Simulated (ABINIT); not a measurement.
# Rhodium (Fm-3m): electron-phonon coupling, part 2 of 5

Wanted: the coupling constant λ of Rhodium (Fm-3m) at ambient pressure.

ABINIT 10.8.3; DFT LDA, scalar-relativistic, plane waves, PseudoDojo norm-conserving pseudopotentials.

So far. Step 3 (Relaxation): The volume changes by -3.0 % in this run and stands -3.0 % from the first cell. Step 4 (Ground state): The cell stands at -1.3 GPa: the relaxation ran with a smoothed and higher cutoff, and the difference is a stress of the finite basis. The relaxed cell has a = 3.757 Å (conventional setting).

The database entry behind the starting cell differs from later determinations by our own check (an axis about 0.2 % short against later determinations), so it need not match the best structure at ambient conditions.

### Step 5. Zone-centre response

At q = 0 one unit cell holds all displacements. The response is solved for single atoms along the cell's directions, and symmetry skips those that follow from others. The crystal is treated as a metal, which screens a static field, so no field response is asked.

The input, dfpt_gamma.abi:

```

# common to the responses
getwfk_filepath "gso_WFK"
kptopt 2
nqpt 1
qpt 0.0 0.0 0.0
asr 0
chneut 0

# displacements
rfphon 1
rfatpol 1 1
rfdir 1 1 1
tolvrs 1.0d-10
prtwf 0
prtpot 1

# basis, mesh and filling
ecut 40.0
ngkpt 12 12 12
nshiftk 1
shiftk 0.0 0.0 0.0
istwfk *1
occopt 7
tsmear 0.01
nband 15
nstep 100
diemac 1000000.0
prtebands 0
prtgsr 0

# cell and atoms
acell 5.020191108 5.020191108 5.020191108
rprim 
    0.0 0.7071067812 0.7071067812
    0.7071067812 0.0 0.7071067812
    0.7071067812 0.7071067812 0.0
ntypat 1
znucl 45
natom 1
typat 1
xred 
    0.0 0.0 0.0
pp_dirpath "./pseudo"
pseudos "Rh.upf"
```

The run is started by

```sh
> OMP_NUM_THREADS=1 mpirun -n 8 abinit dfpt_gamma.abi > dfpt_gamma.log
```

Numbers of over 12 decimals in the logs are rounded to 6 here.

dfpt_gamma.abo, the main output file:

```text
[banners, grids, parts of the stress and lines that vanish by symmetry left out]
- input  file    -> dfpt_gamma.abi
- output file    -> dfpt_gamma.abo
- root for input  files -> dfpt_gammai
- root for output files -> dfpt_gammao

 Symmetries : space group Fm -3 m (#225); Bravais cF (face-center cubic)
================================================================================
 Values of the parameters that define the memory need of the present run (RF).
     intxc =       0      iscf =       7    lmnmax =       6     lnmax =       6
     mgfft =      30  mpssoang =       3    mqgrid =    3001     natom =       1
  nloc_mem =       1    nspden =       1   nspinor =       1    nsppol =       1
      nsym =      48    n1xccc =    2501    ntypat =       1    occopt =       7
   xclevel =       1
-    mband =          15        mffmem =           1         mkmem =         109
-   mkqmem =         109        mk1mem =         109           mpw =        1106
      nfft =       27000          nkpt =         868
- my_mband =          15
================================================================================
================================================================================

--------------------------------------------------------------------------------
------------- Echo of variables that govern the present computation ------------
--------------------------------------------------------------------------------
-
- outvars: echo of selected default values
-   iomode0 =  0 , fftalg0 =312 , wfoptalg0 =  0
-
- outvars: echo of global parameters not present in the input file
-  max_nthreads =    1
-
 -outvars: echo values of preprocessed input variables --------
            acell      5.0201911080E+00  5.0201911080E+00  5.0201911080E+00 Bohr
              amu      1.02905500E+02
              asr           0
           chneut           0
             ecut      4.00000000E+01 Hartree
-          fftalg         312
           istwfk        1    0    0    0    0    0    1    0    0    0
                         0    0    0    0    0    0    0    0    0    0
                         0    0    0    0    0    0    0    0    0    0
                         0    0    0    0    0    0    0    0    0    0
                         0    0    0    0    0    0    0    0    0    0
                       outvar_i_n : Printing only first  50 k-points.
              ixc       -1012
              kpt      0.00000000E+00  0.00000000E+00  0.00000000E+00
                       8.33333333E-02  0.00000000E+00  0.00000000E+00
                       1.66666667E-01  0.00000000E+00  0.00000000E+00
                       2.50000000E-01  0.00000000E+00  0.00000000E+00
                       [...]
                       outvar_i_n : Printing only first  50 k-points.
           kptopt           2
         kptrlatt       12    0    0      0   12    0      0    0   12
          kptrlen      6.02422933E+01
P           mkmem         109
P          mkqmem         109
P          mk1mem         109
            natom           1
            nband          15
           nbdbuf           2
            ngfft          30      30      30
             nkpt         868
             nqpt           1
            nstep         100
             nsym          48
           ntypat           1
              occ      2.000000  2.000000  2.000000  2.000000  2.000000  2.000000
                       2.000000  2.000000  1.000000  0.000000  0.000000  0.000000
                       0.000000  0.000000  0.000000
                       2.000000  2.000000  2.000000  2.000000  2.000000  2.000000
                       [...]
                       prtocc : prtvol=0, do not print more k-points.
           occopt           7
        optdriver           1
        prtebands           0
           prtgsr           0
           prtpot           1
            prtwf           0
           rfphon           1
            rprim      0.0000000000E+00  7.0710678120E-01  7.0710678120E-01
                       7.0710678120E-01  0.0000000000E+00  7.0710678120E-01
                       7.0710678120E-01  7.0710678120E-01  0.0000000000E+00
          spgroup         225
           symrel      1  0  0   0  1  0   0  0  1      -1  0  0   0 -1  0   0  0 -1
                       0 -1  1   0 -1  0   1 -1  0       0  1 -1   0  1  0  -1  1  0
                      -1  0  0  -1  0  1  -1  1  0       1  0  0   1  0 -1   1 -1  0
                       0  1 -1   1  0 -1   0  0 -1       0 -1  1  -1  0  1   0  0  1
                       [...]
           tolvrs      1.00000000E-10
            typat      1
              wtk        0.00058    0.00116    0.00116    0.00116    0.00116    0.00116
                         0.00058    0.00116    0.00116    0.00116    0.00116    0.00116
                         0.00116    0.00116    0.00116    0.00116    0.00116    0.00116
                         0.00116    0.00116    0.00116    0.00116    0.00116    0.00116
                       [...]
                       outvars : Printing only first  50 k-points.
            znucl       45.00000

================================================================================

 chkinp: Checking input parameters for consistency.

================================================================================
== DATASET  1 ==================================================================
-   mpi_nproc: 8, omp_nthreads: 1 (-1 if OMP is not activated)

--- !DatasetInfo
iteration_state: {dtset: 1, }
dimensions: {natom: 1, nkpt: 868, mband: 15, nsppol: 1, nspinor: 1, nspden: 1, mpw: 1106, }
cutoff_energies: {ecut:  40.0, pawecutdg:  -1.0, }
electrons: {nelect:   1.70000000E+01, charge:   0.00000000E+00, occopt:   7.00000000E+00, tsmear:   1.00000000E-02, }
meta: {optdriver: 1, rfphon: 1, }
...

 mkfilename: getwfk from: gso_WFK

 Real(R)+Recip(G) space primitive vectors, cartesian coordinates (Bohr,Bohr^-1):
 R(1)=  0.0000000  3.5498112  3.5498112  G(1)= -0.1408526  0.1408526  0.1408526
 R(2)=  3.5498112  0.0000000  3.5498112  G(2)=  0.1408526 -0.1408526  0.1408526
 R(3)=  3.5498112  3.5498112  0.0000000  G(3)=  0.1408526  0.1408526 -0.1408526
 Unit cell volume ucvol=  8.9463473E+01 bohr^3
 Angles (23,13,12)=  6.00000000E+01  6.00000000E+01  6.00000000E+01 degrees
 setup1 : take into account q-point for computing boxcut.

 getcut: wavevector=  0.0000  0.0000  0.0000  ngfft=  30  30  30
         ecut(hartree)=     40.000   => boxcut(ratio)=   2.10130

--- Pseudopotential description ------------------------------------------------
- pspini: atom type   1  psp file is ./pseudo/Rh.upf

   3.67083684E+02                                ecore*ucvol(ha*bohr**3)
--------------------------------------------------------------------------------

 ==>  initialize data related to q vector <==

 The list of irreducible perturbations for this q vector is:
    1)    idir= 1    ipert=   1

================================================================================

 The perturbation idir=   2  ipert=   1 is
 symmetric of a previously calculated perturbation.
 So, its SCF calculation is not needed.

 The perturbation idir=   3  ipert=   1 is
 symmetric of a previously calculated perturbation.
 So, its SCF calculation is not needed.

--------------------------------------------------------------------------------
 Perturbation wavevector (in red.coord.)   0.000000  0.000000  0.000000
 Perturbation : displacement of atom   1   along direction   1
 Found     4 symmetries that leave the perturbation invariant.
 symkpt : the number of k-points, thanks to the symmetries,
 is reduced to   280 .

--------------------------------------------------------------------------------

--------------------------------------------------------------------------------

 dfpt_looppert : total number of electrons, from k and k+q
  fully or partially occupied states are    1.700000E+01 and    1.700000E+01.
 Initialisation of the first-order wave-functions :
  ireadwf=   0

--- !BeginCycle
iteration_state: {dtset: 1, }
solver: {iscf: 7, nstep: 100, nline: 4, wfoptalg: 0, }
tolerances: {tolvrs: 1.00E-10, }
...

     iter   2DEtotal(Ha)        deltaE(Ha) residm    vres2
-ETOT  1  0.893787     -3.669E+03 1.522E+01 8.016E+02
 ETOT  2  1.47751319460667E-02 -8.790E-01 1.366E-01 2.841E+01
 ETOT  3  2.53982933929819E-03 -1.224E-02 1.271E-03 9.031E-01
 ETOT  4  2.07728574707744E-03 -4.625E-04 2.026E-04 1.515E-03
 ETOT  5  2.07637978803632E-03 -9.060E-07 6.112E-06 1.588E-05
 ETOT  6  2.07637701407748E-03 -2.774E-09 7.507E-07 7.661E-06
 ETOT  7  2.07637326286658E-03 -3.751E-09 2.769E-08 2.634E-08
 ETOT  8  2.07637322603205E-03 -3.683E-11 3.176E-09 3.835E-11

 At SCF step    8       vres2   =  3.83E-11 < tolvrs=  1.00E-10 =>converged.
================================================================================

 ----iterations are completed or convergence reached----

 Mean square residual over all n,k,spin=   19.024E-13; max=  31.762E-10

 Thirteen components of 2nd-order total energy (hartree) are
 1,2,3: 0th-order hamiltonian combined with 1st-order wavefunctions
     kin0=   3.53318483E+03 eigvalue=   4.43706226E+00  local=  -2.20759226E+03
 4,5,6: 1st-order hamiltonian combined with 1st and 0th-order wfs
 loc psp =  -3.74437901E+03  Hartree=   9.42510432E+02     xc=  -1.70243027E+02
 note that "loc psp" includes a xc core correction that could be resolved
 7,8,9: eventually, occupation + non-local contributions
    edocc=   2.93536700E+02     enl0=   1.27440308E+03   enl1=  -3.59609463E+03
 1-9 gives the relaxation energy (to be shifted if some occ is /=2.0)
   erelax=  -3.67023682E+03
 10,11,12 Non-relaxation  contributions : frozen-wavefunctions and Ewald
 fr.local=   1.91363138E+03 fr.nonlo=   1.79804662E+03  Ewald=   0.00000000E+00
 13,14 Frozen wf xc core corrections (1) and (2)
 frxc 1  =  -3.66999944E+02  frxc 2 =   3.25560840E+02
 Resulting in :
 2DEtotal=    0.2076373226E-02 Ha. Also 2DEtotal=    0.565009938320E-01 eV
    (2DErelax=   -3.6702368218E+03 Ha. 2DEnonrelax=    3.6702388981E+03 Ha)
    (  non-var. 2DEtotal :    2.0784124591E-03 Ha)

================================================================================

 ---- first-order wavefunction calculations are completed ----

 ==> Compute Derivative Database <==

  2nd-order matrix (non-cartesian coordinates, masses not included,
   asr not included )
     j1       j2             matrix element
  dir pert dir pert     real part     imaginary part

   1    1   1    1         0.0020784125         0.0000000000
   1    1   2    1         0.0010392062         0.0000000000
   1    1   3    1         0.0010392062         0.0000000000
   1    1   2    3         0.0000000000         0.0000000000
   1    1   3    3         0.0000000000         0.0000000000

   2    1   1    1         0.0010392062         0.0000000000
   2    1   2    1         0.0020784125         0.0000000000
   2    1   3    1         0.0010392062         0.0000000000
   2    1   1    3         0.0000000000         0.0000000000
   2    1   3    3         0.0000000000         0.0000000000

   3    1   1    1         0.0010392062         0.0000000000
   3    1   2    1         0.0010392062         0.0000000000
   3    1   3    1         0.0020784125         0.0000000000
   3    1   1    3         0.0000000000         0.0000000000
   3    1   2    3         0.0000000000         0.0000000000

   1    3   2    1         0.0000000000         0.0000000000
   1    3   3    1         0.0000000000         0.0000000000

   2    3   1    1         0.0000000000         0.0000000000
   2    3   3    1         0.0000000000         0.0000000000

   3    3   1    1         0.0000000000         0.0000000000
   3    3   2    1         0.0000000000         0.0000000000

  Dynamical matrix, in cartesian coordinates,
   if specified in the inputs, asr has been imposed
     j1       j2             matrix element
  dir pert dir pert     real part    imaginary part

   1    1   1    1         0.0000824691         0.0000000000
   1    1   2    1         0.0000000000         0.0000000000
   1    1   3    1         0.0000000000         0.0000000000

   2    1   1    1         0.0000000000         0.0000000000
   2    1   2    1         0.0000824691         0.0000000000
   2    1   3    1         0.0000000000         0.0000000000

   3    1   1    1         0.0000000000         0.0000000000
   3    1   2    1         0.0000000000         0.0000000000
   3    1   3    1         0.0000824691         0.0000000000

  Phonon wavevector (reduced coordinates) :  0.00000  0.00000  0.00000
 Phonon energies in Hartree :
   2.096748E-05  2.096748E-05  2.096748E-05
 Phonon frequencies in cm-1    :
-  4.601830E+00  4.601830E+00  4.601830E+00

== END DATASET(S) ==============================================================
================================================================================

 -outvars: echo values of variables after computation
            acell      5.0201911080E+00  5.0201911080E+00  5.0201911080E+00 Bohr
           etotal      2.0763732260E-03
            fcart      0.0000000000E+00  0.0000000000E+00  0.0000000000E+00
           strten      0.0000000000E+00  0.0000000000E+00  0.0000000000E+00
================================================================================
```

Run time: 16 s. Hardware: 8 MPI ranks of Arm Neoverse V2, shared host.

With one atom there are acoustic modes alone, which should vanish; they come out at 4.60 cm⁻¹ in size, the error that the sum rule removes later.

### Step 6. Linear response on the mesh

Linear response treats each wavevector of the 4×4×4 mesh in the unit cell; the first-order potentials are kept for the electron-phonon matrix elements.

The input, dfpt_q.abi:

```
ndtset 7

# wavevectors
qpt1 0.25 0.0 0.0
qpt2 0.5 0.0 0.0
qpt3 0.25 0.25 0.0
qpt4 0.5 0.25 0.0
qpt5 -0.25 0.25 0.0
qpt6 0.5 0.5 0.0
qpt7 -0.25 0.5 0.25

# displacements
getwfk_filepath "gso_WFK"
getwfq_filepath "gso_WFK"
kptopt 3
nqpt 1
rfphon 1
rfatpol 1 1
rfdir 1 1 1
tolvrs 1.0d-10
prtwf 0
prtpot 1

# basis, mesh and filling
ecut 40.0
ngkpt 12 12 12
nshiftk 1
shiftk 0.0 0.0 0.0
istwfk *1
occopt 7
tsmear 0.01
nband 15
nstep 100
diemac 1000000.0
prtebands 0
prtgsr 0

# cell and atoms
acell 5.020191108 5.020191108 5.020191108
rprim 
    0.0 0.7071067812 0.7071067812
    0.7071067812 0.0 0.7071067812
    0.7071067812 0.7071067812 0.0
ntypat 1
znucl 45
natom 1
typat 1
xred 
    0.0 0.0 0.0
pp_dirpath "./pseudo"
pseudos "Rh.upf"
```

The run is started by

```sh
> OMP_NUM_THREADS=1 mpirun -n 8 abinit dfpt_q.abi > dfpt_q.log
```

dfpt_q.abo, the main output file:

```text
[banners, grids, parts of the stress and lines that vanish by symmetry left out]
- input  file    -> dfpt_q.abi
- output file    -> dfpt_q.abo
- root for input  files -> dfpt_qi
[...]
DATASET    1 : space group Fm -3 m (#225); Bravais cF (face-center cubic)
[...]
nfft =       27000          nkpt =        1728
[...]
DATASET    2 : space group Fm -3 m (#225); Bravais cF (face-center cubic)
[...]
nfft =       27000          nkpt =        1728
[...]
DATASET    3 : space group Fm -3 m (#225); Bravais cF (face-center cubic)
[...]
nfft =       27000          nkpt =        1728
[...]
DATASET    4 : space group Fm -3 m (#225); Bravais cF (face-center cubic)
[...]
nfft =       27000          nkpt =        1728
[...]
DATASET    5 : space group Fm -3 m (#225); Bravais cF (face-center cubic)
[...]
nfft =       27000          nkpt =        1728
[...]
DATASET    6 : space group Fm -3 m (#225); Bravais cF (face-center cubic)
[...]
nfft =       27000          nkpt =        1728
[...]
DATASET    7 : space group Fm -3 m (#225); Bravais cF (face-center cubic)
[...]
nfft =       27000          nkpt =        1728
[...]
== DATASET  1 ==================================================================
[...]
cutoff_energies: {ecut:  40.0, pawecutdg:  -1.0, }
[...]
Perturbation : displacement of atom   1   along direction   1
[...]
-ETOT  1   4.191152     -4.325E+03 1.747E+01 4.022E+03
 ETOT  2   11.837292285206      7.646E+00 9.466E-02 1.894E+05
 ETOT  3   3.704402     -8.133E+00 1.938E-03 9.181E+03
 ETOT  4   3.275513     -4.289E-01 1.113E-04 4.883E+02
 ETOT  5   3.252832     -2.268E-02 6.745E-06 1.060E+01
[...]
At SCF step   13       vres2   =  2.64E-13 < tolvrs=  1.00E-10 =>converged.
[...]
Perturbation : displacement of atom   1   along direction   2
[...]
-ETOT  1   1.977333     -3.692E+03 1.571E+01 8.393E+02
[...]
At SCF step   12       vres2   =  9.02E-11 < tolvrs=  1.00E-10 =>converged.
[...]
Phonon wavevector (reduced coordinates) :  0.25000  0.00000  0.00000
 Phonon energies in Hartree :
[...]
Phonon frequencies in cm-1    :
-  1.050557E+02  1.050557E+02  2.101907E+02
[...]
== DATASET  2 ==================================================================
[...]
cutoff_energies: {ecut:  40.0, pawecutdg:  -1.0, }
[...]
Perturbation : displacement of atom   1   along direction   1
[...]
-ETOT  1   5.908565     -4.300E+03 1.705E+01 1.541E+03
[...]
At SCF step   11       vres2   =  5.44E-11 < tolvrs=  1.00E-10 =>converged.
[...]
Perturbation : displacement of atom   1   along direction   2
[...]
-ETOT  1   2.983524     -3.714E+03 1.601E+01 7.304E+02
[...]
At SCF step    9       vres2   =  5.49E-11 < tolvrs=  1.00E-10 =>converged.
[...]
Phonon wavevector (reduced coordinates) :  0.50000  0.00000  0.00000
 Phonon energies in Hartree :
[...]
Phonon frequencies in cm-1    :
-  1.473560E+02  1.473560E+02  2.572455E+02
[...]
== DATASET  3 ==================================================================
[...]
cutoff_energies: {ecut:  40.0, pawecutdg:  -1.0, }
[...]
Perturbation : displacement of atom   1   along direction   1
[...]
-ETOT  1   4.417249     -4.138E+03 1.641E+01 5.055E+03
[...]
Phonon wavevector (reduced coordinates) :  0.25000  0.25000  0.00000
 Phonon energies in Hartree :
[...]
Phonon frequencies in cm-1    :
-  1.430752E+02  1.430752E+02  2.194858E+02
[...]
== DATASET  4 ==================================================================
[...]
cutoff_energies: {ecut:  40.0, pawecutdg:  -1.0, }
[...]
Perturbation : displacement of atom   1   along direction   1
[...]
-ETOT  1   5.725780     -4.209E+03 1.747E+01 4.024E+02
[...]
Perturbation : displacement of atom   1   along direction   2
[...]
-ETOT  1   4.491034     -3.908E+03 1.799E+01 1.122E+03
[...]
Perturbation : displacement of atom   1   along direction   3
[...]
-ETOT  1   3.735031     -3.771E+03 1.580E+01 6.276E+02
[...]
Phonon wavevector (reduced coordinates) :  0.50000  0.25000  0.00000
 Phonon energies in Hartree :
[...]
Phonon frequencies in cm-1    :
-  1.724762E+02  1.896016E+02  2.400357E+02
[...]
== DATASET  5 ==================================================================
[...]
cutoff_energies: {ecut:  40.0, pawecutdg:  -1.0, }
[...]
Perturbation : displacement of atom   1   along direction   1
[...]
-ETOT  1   4.313664     -3.980E+03 1.682E+01 4.036E+02
[...]
Perturbation : displacement of atom   1   along direction   3
[...]
-ETOT  1   3.022943     -3.715E+03 1.565E+01 7.560E+02
[...]
Phonon wavevector (reduced coordinates) : -0.25000  0.25000  0.00000
 Phonon energies in Hartree :
[...]
Phonon frequencies in cm-1    :
-  1.485796E+02  1.808602E+02  2.378915E+02
[...]
== DATASET  6 ==================================================================
[...]
cutoff_energies: {ecut:  40.0, pawecutdg:  -1.0, }
[...]
Perturbation : displacement of atom   1   along direction   1
[...]
-ETOT  1   5.644978     -4.094E+03 1.710E+01 5.605E+02
[...]
Phonon wavevector (reduced coordinates) :  0.50000  0.50000  0.00000
 Phonon energies in Hartree :
[...]
Phonon frequencies in cm-1    :
-  1.952651E+02  1.952651E+02  2.480657E+02
[...]
== DATASET  7 ==================================================================
[...]
cutoff_energies: {ecut:  40.0, pawecutdg:  -1.0, }
[...]
Perturbation : displacement of atom   1   along direction   1
[...]
-ETOT  1   4.890479     -3.974E+03 1.746E+01 2.147E+02
[...]
At SCF step   11       vres2   =  5.51E-11 < tolvrs=  1.00E-10 =>converged.
[...]
Perturbation : displacement of atom   1   along direction   2
[...]
-ETOT  1   5.238248     -4.070E+03 1.715E+01 7.518E+01
[...]
ETOT 10   4.560903      4.229E-11 5.912E-14 1.562E-08
 ETOT 11   4.560903     -7.731E-12 1.394E-15 1.565E-13
 At SCF step   11       vres2   =  1.57E-13 < tolvrs=  1.00E-10 =>converged.
[...]
Phonon wavevector (reduced coordinates) : -0.25000  0.50000  0.25000
 Phonon energies in Hartree :
[...]
Phonon frequencies in cm-1    :
-  1.964545E+02  2.155654E+02  2.155654E+02
[...]
fcart7     0.0000000000E+00  0.0000000000E+00  0.0000000000E+00
       
================================================================================
```

The job ended after 22 min (8 MPI ranks; 2.9 h of CPU time).

Read from the output:

| Quantity | Value |
| --- | --- |
| lowest mode on the q mesh (acoustic ones at the zone centre apart) | 105.1 cm⁻¹ |

Frequencies (cm⁻¹) before the sum rule at the irreducible wavevectors but Γ, which is solved apart; negative means imaginary. Frequencies by wavevector:

```csv
q (fractions),star,mode 1,mode 2,mode 3
0.25 0 0,8,105.1,105.1,210.2
0.5 0 0,4,147.4,147.4,257.2
0.25 0.25 0,6,143.1,143.1,219.5
0.5 0.25 0,24,172.5,189.6,240
-0.25 0.25 0,12,148.6,180.9,237.9
0.5 0.5 0,3,195.3,195.3,248.1
-0.25 0.5 0.25,6,196.4,215.6,215.6
```

(Part 2 of 5 ends here.)

[Host names and launcher messages were left out of these logs when they were recorded.]

[Logs are printed without paths, hosts, clocks, repeated set-up lines and the standing remarks that a program may print on its own settings, such as how far it seeks lower states.]

[Hosts, paths, dates, database ids (printed as entryN), source tags and the programs' standing remarks are cut or masked in the printed files.]
